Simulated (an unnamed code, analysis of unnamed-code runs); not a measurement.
**F centre in BaF2: optical absorption band against experiment**

Aim: the optical absorption band of the F centre in BaF2, to be set beside the measurement. Set-up: PBE0 on PBE structures, 96-site cell, PBE lattice, 420 eV, k: the zone centre alone. The model is a cell of 96 host atoms with 1 F taken out. The excitation energy is a difference of total energies with one electron moved up within one spin channel. Exact exchange opens the gap, stiffens bonds and lessens the self-interaction error, at many times the cost.

What was measured. Vertical absorption energy: 2.03 eV, by optical absorption (quoted in “Electron-hole and exciton processes in CaF2, SrF2, and BaF2 crystals (Review)”, 2024, P.A. Rodnyi, quoting earlier work (2008)). The calculation is set beside it at the end.

Program: the unnamed code. Level of theory: plane-wave PAW DFT, PBE; relaxation of all atoms of a defect supercell. Results are calculated unless marked as measured.

## (1) Starting point

The cell holds 95 atoms: 32 Ba and 63 F. Its edges and angles: a = 12.492 Å, b = 12.492 Å, c = 12.492 Å, α = 90.0°, β = 90.0°, γ = 90.0°. It derives from BaF2 (space group Fm-3m). Nearest the centre at fractional (0.375, 0.375, 0.375): Ba84 at 2.70 Å, Ba49 at 2.70 Å, Ba15 at 2.70 Å, Ba26 at 2.70 Å, F19 at 3.12 Å, F30 at 3.12 Å, F53 at 3.12 Å, F6 at 3.12 Å.

The host's primitive cell comes from a first run (plane-wave PAW DFT, PBE; relaxation of the host's cell and atoms): vectors of 4.417, 4.417 and 4.417 Å. That is 20.31 Å³ an atom, 2.2 % over the diffraction cell's volume. The supercell is built on it.

## (2) Relaxation, charge 0

Every later number rests on the structure around the defect, so the atoms are relaxed at the host's lattice first.

Contents of relax/input.yaml:

```yaml
relax:
  f_tol: 0.02
  max_steps: 80
  escape_saddle: false
crystal:
  lattice:
    - [12.4919824, 0.0, 0.0]
    - [0.0, 12.4919824, 0.0]
    - [0.0, 0.0, 12.4919824]
  atoms:
    - { symbol: Ba, position: [0.0, 0.0, 0.0] }
    - { symbol: Ba, position: [0.0, 0.25, 0.25] }
    - { symbol: Ba, position: [0.25, 0.0, 0.25] }
    - { symbol: Ba, position: [0.25, 0.25, 0.0] }
    - { symbol: F, position: [0.125, 0.125, 0.125] }
    - { symbol: F, position: [0.125, 0.375, 0.375] }
    - { symbol: F, position: [0.375, 0.125, 0.375] }
    - { symbol: F, position: [0.375, 0.375, 0.125] }
    - { symbol: F, position: [0.125, 0.125, 0.375] }
    - { symbol: F, position: [0.125, 0.375, 0.125] }
    - { symbol: F, position: [0.375, 0.125, 0.125] }
[... 3 atom lines left out ...]
    - { symbol: Ba, position: [0.25, 0.25, 0.5] }
    - { symbol: F, position: [0.125, 0.125, 0.625] }
[... 2 atom lines left out ...]
    - { symbol: F, position: [0.375, 0.375, 0.625] }
[... 1 atom line left out ...]
    - { symbol: F, position: [0.125, 0.375, 0.625] }
    - { symbol: F, position: [0.375, 0.125, 0.625] }
    - { symbol: F, position: [0.375, 0.375, 0.875] }
[... 2 atom lines left out ...]
    - { symbol: Ba, position: [0.25, 0.5, 0.25] }
[... 1 atom line left out ...]
    - { symbol: F, position: [0.125, 0.625, 0.125] }
[... 1 atom line left out ...]
    - { symbol: F, position: [0.375, 0.625, 0.375] }
[... 1 atom line left out ...]
    - { symbol: F, position: [0.125, 0.625, 0.375] }
[... 1 atom line left out ...]
    - { symbol: F, position: [0.375, 0.625, 0.125] }
    - { symbol: F, position: [0.375, 0.875, 0.375] }
    - { symbol: Ba, position: [0.0, 0.5, 0.5] }
[... 1 atom line left out ...]
    - { symbol: Ba, position: [0.25, 0.5, 0.75] }
    - { symbol: Ba, position: [0.25, 0.75, 0.5] }
    - { symbol: F, position: [0.125, 0.625, 0.625] }
[... 5 atom lines left out ...]
    - { symbol: F, position: [0.375, 0.625, 0.625] }
[... 2 atom lines left out ...]
    - { symbol: Ba, position: [0.5, 0.25, 0.25] }
[... 2 atom lines left out ...]
    - { symbol: F, position: [0.625, 0.125, 0.125] }
    - { symbol: F, position: [0.625, 0.375, 0.375] }
[... 2 atom lines left out ...]
    - { symbol: F, position: [0.625, 0.125, 0.375] }
    - { symbol: F, position: [0.625, 0.375, 0.125] }
[... 1 atom line left out ...]
    - { symbol: F, position: [0.875, 0.375, 0.375] }
    - { symbol: Ba, position: [0.5, 0.0, 0.5] }
    - { symbol: Ba, position: [0.5, 0.25, 0.75] }
[... 1 atom line left out ...]
    - { symbol: Ba, position: [0.75, 0.25, 0.5] }
    - { symbol: F, position: [0.625, 0.125, 0.625] }
[... 4 atom lines left out ...]
    - { symbol: F, position: [0.625, 0.375, 0.625] }
[... 2 atom lines left out ...]
    - { symbol: Ba, position: [0.5, 0.5, 0.0] }
    - { symbol: Ba, position: [0.5, 0.75, 0.25] }
    - { symbol: Ba, position: [0.75, 0.5, 0.25] }
[... 1 atom line left out ...]
    - { symbol: F, position: [0.625, 0.625, 0.125] }
[... 3 atom lines left out ...]
    - { symbol: F, position: [0.625, 0.625, 0.375] }
[... 3 atom lines left out ...]
    - { symbol: Ba, position: [0.5, 0.5, 0.5] }
[... 3 atom lines left out ...]
    - { symbol: F, position: [0.625, 0.625, 0.625] }
[... 6 atom lines left out ...]
    - { symbol: F, position: [0.875, 0.875, 0.875] }
basis:
  ecutwfc: 420
  xc_grid: 2
hamiltonian:
  xc: pbe
kpoints:
  mp_grid: { grid: [1, 1, 1] }
magnetization:
  spin_polarized: true
  initial_magnetization: 1
  spin_locking: { lock_magnetization: hard }
scf:
  occupations: { method: fermi_dirac, width: 0.01 }
  max_iter: 120
output:
  forces: true
checkpoint:
  write: "../relax.run"
  compress: false
  write_wavefunctions: true
  write_every: 100000
```

Launch:

```
> dft run input.yaml --threads 32 --pin off --max-ram 84787MiB --backend cuda --events-out ev --progress --plain --runs-dir out --max-vram 78GiB
```

Numbers of over 12 decimals in the logs are rounded to 6 here.

Output:

```text
Engine: dft, aarch64-unknown-linux-gnu
[...]
Pseudopotential: Ba, paw, valence charge 10, recommended cutoff 420 eV (normal), Ba.paw
Pseudopotential: F, paw, valence charge 7, recommended cutoff 420 eV (normal), F.paw
Functional definition: PBE
[...]
Crystal: 95 atoms, lattice volume = 1949.369 Å³
Basis set: ecut = 420 eV, 38089 PW (Γ), exchange–correlation on 180×180×180 points (8 copies of the dense FFT grid, shifted against one another)
Bands: 476, of which v1, the nominal top of the filled ones, is band 381 counted from 1 (380 counted from 0)
[...]
Space group: P-43m (ITA 215), of the structure as read, at distance tolerance 1.2e-4 Å
[...]
k-points: 1
[...]
Functional: x = pbe(κ = 0.804, μ = 0.219515), c = pbe(β = 0.066725)
SCF iter   1: F=—  HF=-241600.131635 eV  |Δ(HF+E_count)|=         —  Δρ=7.25e-2 (↑7.25e-2 ↓7.18e-2)  dr2=3.70e2  dr2_m=5.29e-2  M=1.000 μB ∫|m|=1.099 μB  Hψ=5422
[...]
SCF 4 converged in 6 iterations: F = -241505.134299 eV  dr2 = 3.36e-8
[...]
relax step   4: F+E_penalty+E_count = -241505.13429940 eV  Δ(F+E_penalty+E_count) = -8.325e-4 eV  max|allowed force component| = 3.787e-3 eV/Å  Δτ_max = 0.0060 Å  (6 SCF iters, accepted)
[...]
SCF converged after 6 iterations
[...]
Magnetization: 1.0000 μB (381.0000 up, 380.0000 down)
Absolute magnetization: 1.0122 μB (∫|ρ↑−ρ↓|, with the PAW one-centre terms)
[...]
Free energy (F): -241505.134299 eV
[...]
Fermi energy:    8.851719 (↑ 9.112082, ↓ 6.082751) eV
--- Per-component energies (eV) ---
[...]
--- Forces (eV/Å), atoms counted from 1 ---
[...]
--- Band table (eV) ---
[...]
--- Relaxed structure (4 steps of the walk, 3 accepted, 0 SCFs on fresh bases) ---
[...]
```

It took 8.3 s on 1 × NVIDIA GB200 with 32 threads of Arm Neoverse V2, shared host; peak memory 1.9 GiB.

The steps of the relaxation:

| step | energy less that of the first step (eV) | largest force component (eV/Å) |
| --- | --- | --- |
| 1 | 0.0000 | 0.1497 |
| 2 | 0.2364 | 0.4534 |
| 3 | -0.0263 | 0.0250 |
| 4 | -0.0272 | 0.0038 |

Relaxation step 2 was tried and not accepted.

The atoms that moved most (Å):

| atom | dx | dy | dz | length |
| --- | --- | --- | --- | --- |
| Ba84 | 0.027 | 0.027 | 0.027 | 0.047 |
| Ba26 | -0.027 | 0.027 | -0.027 | 0.047 |
| Ba49 | 0.027 | -0.027 | -0.027 | 0.047 |
| Ba15 | -0.027 | -0.027 | 0.027 | 0.047 |
| F16 | -0.015 | -0.015 | 0.015 | 0.026 |
| F52 | 0.015 | -0.015 | -0.015 | 0.026 |
| F28 | -0.015 | 0.015 | -0.015 | 0.026 |
| F88 | 0.015 | 0.015 | 0.015 | 0.026 |

The atoms nearest to the centre after the run:

| atom | distance (Å) |
| --- | --- |
| Ba84 | 2.752 |
| Ba26 | 2.752 |
| Ba15 | 2.752 |
| Ba49 | 2.752 |
| F30 | 3.107 |
| F19 | 3.107 |
| F53 | 3.107 |
| F6 | 3.107 |
| F7 | 3.107 |
| F8 | 3.107 |

This step gave:

```
free energy                           : -241505.1343 eV
total moment                          : 1 μB
integral of the absolute spin density : 1.012 μB
spin contamination                    : 3.80e-4
```

The relaxation ends 0.3 meV an atom lower, with a largest force component of 0.0038 eV/Å.

## (3) Ground state

Both spins' levels are needed to pick the two between which the electron moves, so the ground state is solved with empty bands.

This step: plane-wave PAW DFT, PBE0; single point of a defect supercell on the structure relaxed with PBE.

Contents of ground/input.yaml:

```yaml
crystal:
  lattice:
    - [12.4919824, 0.0, 0.0]
    - [0.0, 12.4919824, 0.0]
    - [0.0, 0.0, 12.4919824]
  atoms:
    - { symbol: Ba, position: [3.5347e-05, 3.5347e-05, 3.5347e-05] }
    - { symbol: Ba, position: [0.000271989, 0.250067479, 0.250067479] }
[... 3 atom lines left out ...]
    - { symbol: F, position: [0.126252689, 0.375, 0.375] }
    - { symbol: F, position: [0.375, 0.126252689, 0.375] }
    - { symbol: F, position: [0.375, 0.375, 0.126252689] }
[... 6 atom lines left out ...]
    - { symbol: Ba, position: [0.247810474, 0.247810474, 0.502189526] }
[... 3 atom lines left out ...]
    - { symbol: F, position: [0.375, 0.375, 0.623747311] }
[... 6 atom lines left out ...]
    - { symbol: Ba, position: [0.247810474, 0.502189526, 0.247810474] }
[... 3 atom lines left out ...]
    - { symbol: F, position: [0.375, 0.623747311, 0.375] }
[... 18 atom lines left out ...]
    - { symbol: Ba, position: [0.502189526, 0.247810474, 0.247810474] }
[... 3 atom lines left out ...]
    - { symbol: F, position: [0.623747311, 0.375, 0.375] }
[... 2 atom lines left out ...]
    - { symbol: F, position: [0.625456203, 0.124543797, 0.374417729] }
[... 23 atom lines left out ...]
    - { symbol: F, position: [0.625456203, 0.625456203, 0.375582271] }
[... 3 atom lines left out ...]
    - { symbol: Ba, position: [0.502189526, 0.502189526, 0.502189526] }
[... 10 atom lines left out ...]
    - { symbol: F, position: [0.875, 0.875, 0.875] }
basis:
  ecutwfc: 420
  xc_grid: 2
hamiltonian:
  xc: pbe0
kpoints:
  mp_grid: { grid: [1, 1, 1] }
magnetization:
  spin_polarized: true
  initial_magnetization: 1
  spin_locking: { lock_magnetization: hard }
scf:
  occupations: { method: fermi_dirac, width: 0.01 }
  max_iter: 120
  n_extra_bands: 30
  lower_state_search: "off"
output:
  forces: true
  eigenvalues: true
checkpoint:
  read: "../relax.run"
  write: "../ground.run"
  compress: false
  write_wavefunctions: true
  write_every: 100000
```

Output:

```text
Warning: the band count 411 (scf.n_extra_bands) hosts the net moment |M| = 1.0000 μB (N_el = 761) but caps the reachable moment at 2·n_bands − N_el = 61.0000 μB, below the 476 bands that the automatic [...]
Warning: checkpoint.read: hamiltonian.xc differs: saved pbe, current pbe0; the SCF iterates under this deck's functional from the saved state
[...]
Crystal: 95 atoms, lattice volume = 1949.369 Å³
Basis set: ecut = 420 eV, 38089 PW (Γ), exchange–correlation on 180×180×180 points (8 copies of the dense FFT grid, shifted against one another)
Bands: 411, of which v1, the nominal top of the filled ones, is band 381 counted from 1 (380 counted from 0)
[...]
hybrid outer 2: dexx = +2.114e-5 eV, tail = 2.14e-7 eV, Δε = 1.23e-3 eV (about 2.28e-5 eV left of the loop's levels), ΔF = 1.30e-3 eV/Å (tail 3.36e-4)
[...]
hybrid SCF converged: 2 outer / 15 inner (+4 warm-up), last move |dexx| = 2.11e-5 eV, tail = 2.14e-7 eV
Magnetization: 1.0000 μB (381.0000 up, 380.0000 down)
Absolute magnetization: 1.0178 μB (∫|ρ↑−ρ↓|, with the PAW one-centre terms)
[...]
Free energy (F): -241624.606822 eV
[...]
Fermi energy:    8.876829 (↑ 9.130206, ↓ 5.469021) eV
[...]
--- Forces (eV/Å), atoms counted from 1 ---
[...]
--- Band table (eV) ---
[...]
```

It took 26 s on 1 × NVIDIA GB200 with 32 threads; peak memory 2.7 GiB; 53 s of CPU time.

This step gave:

| Item | Value |
| --- | --- |
| free energy | -241624.6068 eV |
| total moment | 1 μB |
| integral of the absolute spin density | 1.018 μB |
| spin contamination | 2.88e-4 |

## (4) Ground state at the level of the structure

The ground state is solved at the level of the structure too, which shows how far its levels are spread.

This step: plane-wave PAW DFT, PBE; single point of a defect supercell.

ground_geo/input.yaml, as its differences from ground/input.yaml of step 3:

```diff
@@ -36,3 +36,3 @@
 hamiltonian:
-  xc: pbe0
+  xc: pbe
 kpoints:
@@ -51,5 +51,6 @@
   eigenvalues: true
+  eigenstates: { localisation: true }
 checkpoint:
   read: "../relax.run"
-  write: "../ground.run"
+  write: "../ground_geo.run"
   compress: false
```

Output:

```text
[...]
Crystal: 95 atoms, lattice volume = 1949.369 Å³
Basis set: ecut = 420 eV, 38089 PW (Γ), exchange–correlation on 180×180×180 points (8 copies of the dense FFT grid, shifted against one another)
Bands: 411, of which v1, the nominal top of the filled ones, is band 381 counted from 1 (380 counted from 0)
[...]
k-points: 1
[...]
SCF iter   2: F=-241505.134299 eV  HF=-241505.134299 eV  |Δ(HF+E_count)|=   8.73e-9  Δρ=4.17e-7 (↑4.17e-7 ↓3.82e-7)  dr2=2.17e-8  dr2_m=9.70e-11  M=1.000 μB ∫|m|=1.010 μB  Hψ=1520
SCF 1 converged in 2 iterations: F = -241505.134299 eV  dr2 = 2.17e-8
[...]
SCF converged after 2 iterations
[...]
Magnetization: 1.0000 μB (381.0000 up, 380.0000 down)
Absolute magnetization: 1.0122 μB (∫|ρ↑−ρ↓|, with the PAW one-centre terms)
[...]
Free energy (F): -241505.134299 eV
[...]
Fermi energy:    8.851704 (↑ 9.112075, ↓ 6.082743) eV
[...]
--- Forces (eV/Å), atoms counted from 1 ---
[...]
--- Band table (eV) ---
[...]
```

The job ended after 2.6 s (1 × NVIDIA GB200 with 32 threads; peak memory 1.8 GiB; 14 s of CPU time).

Read from the output:

* free energy: -241505.1343 eV
* total moment: 1 μB
* integral of the absolute spin density: 1.012 μB
* spin contamination: 3.80e-4

From eigenstates.tsv, first k-point; energies on the run's zero. The participation number counts the atoms that a state is spread over, of 95; bands count from 0.

| spin | band | energy (eV) | occupation | participation | largest share on | share |
| --- | --- | --- | --- | --- | --- | --- |
| down | 374 | 2.887 | 1.00 | 47.9 | F8 | 0.04 |
| down | 375 | 2.887 | 1.00 | 45.4 | F68 | 0.04 |
| down | 376 | 2.887 | 1.00 | 47.9 | F19 | 0.04 |
| down | 377 | 2.890 | 1.00 | 45.7 | F59 | 0.05 |
| down | 378 | 2.890 | 1.00 | 45.9 | F23 | 0.05 |
| down | 379 | 2.890 | 1.00 | 42.4 | F35 | 0.06 |
| down | 380 | 9.255 | 0.00 | 25.5 | Ba15 | 0.08 |
| down | 381 | 9.977 | 0.00 | 44.6 | Ba15 | 0.06 |
| down | 382 | 10.082 | 0.00 | 61.9 | Ba15 | 0.05 |
| down | 383 | 10.082 | 0.00 | 57.1 | Ba49 | 0.05 |
| down | 384 | 10.082 | 0.00 | 58.9 | Ba15 | 0.05 |
| up | 375 | 2.886 | 1.00 | 47.6 | F66 | 0.04 |
| up | 376 | 2.886 | 1.00 | 48.5 | F33 | 0.04 |
| up | 377 | 2.889 | 1.00 | 46.2 | F35 | 0.05 |
| up | 378 | 2.889 | 1.00 | 46.6 | F59 | 0.05 |
| up | 379 | 2.889 | 1.00 | 42.3 | F23 | 0.06 |
| up | 380 | 8.448 | 1.00 | 10.3 | Ba15 | 0.14 |
| up | 381 | 9.776 | 0.00 | 86.9 | Ba15 | 0.02 |
| up | 382 | 10.027 | 0.00 | 39.0 | Ba15 | 0.07 |
| up | 383 | 10.027 | 0.00 | 40.4 | Ba49 | 0.07 |
| up | 384 | 10.027 | 0.00 | 39.6 | Ba84 | 0.07 |
| up | 385 | 10.312 | 0.00 | 57.7 | Ba62 | 0.04 |

Under PBE at the zone centre alone, the highest filled state is spin up, spread over 10 of 95 atoms, and the lowest empty one, 0.81 eV above it, is spin down, spread over 25 of 95 atoms.

The atoms' spheres hold 0.15 of the 1 μB, none over 0.03 μB.

## (5) Excited state at the ground state's structure

One electron is moved to the upper level and held there by its overlap; at the ground state's structure the energy difference is the vertical absorption.

This step: plane-wave PAW DFT, PBE0; single point of a defect supercell on the structure relaxed with PBE.

excited/input.yaml, as its differences from ground_geo/input.yaml of step 4:

```diff
@@ -36,3 +36,3 @@
 hamiltonian:
-  xc: pbe
+  xc: pbe0
 kpoints:
@@ -44,4 +44,9 @@
 scf:
-  occupations: { method: fermi_dirac, width: 0.01 }
-  max_iter: 120
+  occupations:
+    method: fermi_dirac
+    width: 0.01
+    excite:
+      from: { channel: up, k: 0, band: v1, track: overlap }
+      to: { channel: up, k: 0, band: [c2, c4], track: overlap }
+  max_iter: 150
   n_extra_bands: 30
@@ -50,7 +55,5 @@
   forces: true
-  eigenvalues: true
-  eigenstates: { localisation: true }
 checkpoint:
-  read: "../relax.run"
-  write: "../ground_geo.run"
+  read: "../ground.run"
+  write: "../excited.run"
   compress: false
```

Output:

```text
[...]
Warning: checkpoint.read: where the exact-exchange loop starts from the saved orbitals it accepts no state on its first cycle, because this run fills its levels by another recipe than the state's run  [...]
[...]
Crystal: 95 atoms, lattice volume = 1949.369 Å³
Basis set: ecut = 420 eV, 38089 PW (Γ), exchange–correlation on 180×180×180 points (8 copies of the dense FFT grid, shifted against one another)
Bands: 411, of which v1, the nominal top of the filled ones, is band 381 counted from 1 (380 counted from 0)
[...]
Magnetization: 1.0000 μB (381.0000 up, 380.0000 down)
Absolute magnetization: 1.0145 μB (∫|ρ↑−ρ↓|, with the PAW one-centre terms)
[...]
Free energy (F): -241622.407614 eV
[...]
Fermi energy:    5.062950 (↑ 5.765627, ↓ 5.060120) eV  (of the remaining states, beside the excitation)
[...]
--- Forces (eV/Å), atoms counted from 1 ---
[...]
--- Band table (eV) ---
[...]
```

Elapsed: 30 s, on 1 × NVIDIA GB200 with 32 threads; peak memory 2.7 GiB; 72 s of CPU time.

Read from the output:

```
free energy                           : -241622.4076 eV
total moment                          : 1 μB
integral of the absolute spin density : 1.014 μB
spin contamination                    : 2.89e-4
```

## (6) Outcome

- difference of the two Kohn-Sham levels: 2.99 eV
- vertical absorption energy: 2.20 eV
- time of the whole chain: 70 s on 32 threads and a graphics card

What this shows: Vertical absorption energy: computed 2.20 eV, measured 2.03 eV; 0.17 eV above the measurement. The measured peak is a vertical transition broadened by phonons. Limits: the structure comes from another functional than the final numbers.

[Logs are printed without paths, hosts, clocks, repeated set-up lines and the standing remarks that a program may print on its own settings, such as how far it seeks lower states.]

[Hosts, paths, dates, database ids (printed as entryN), source tags and the programs' standing remarks are cut or masked in the printed files.]

[For some hosts the program warned that the k-mesh of the response run may be too coarse for force constants and the static dielectric constant; such warnings are not shown here.]
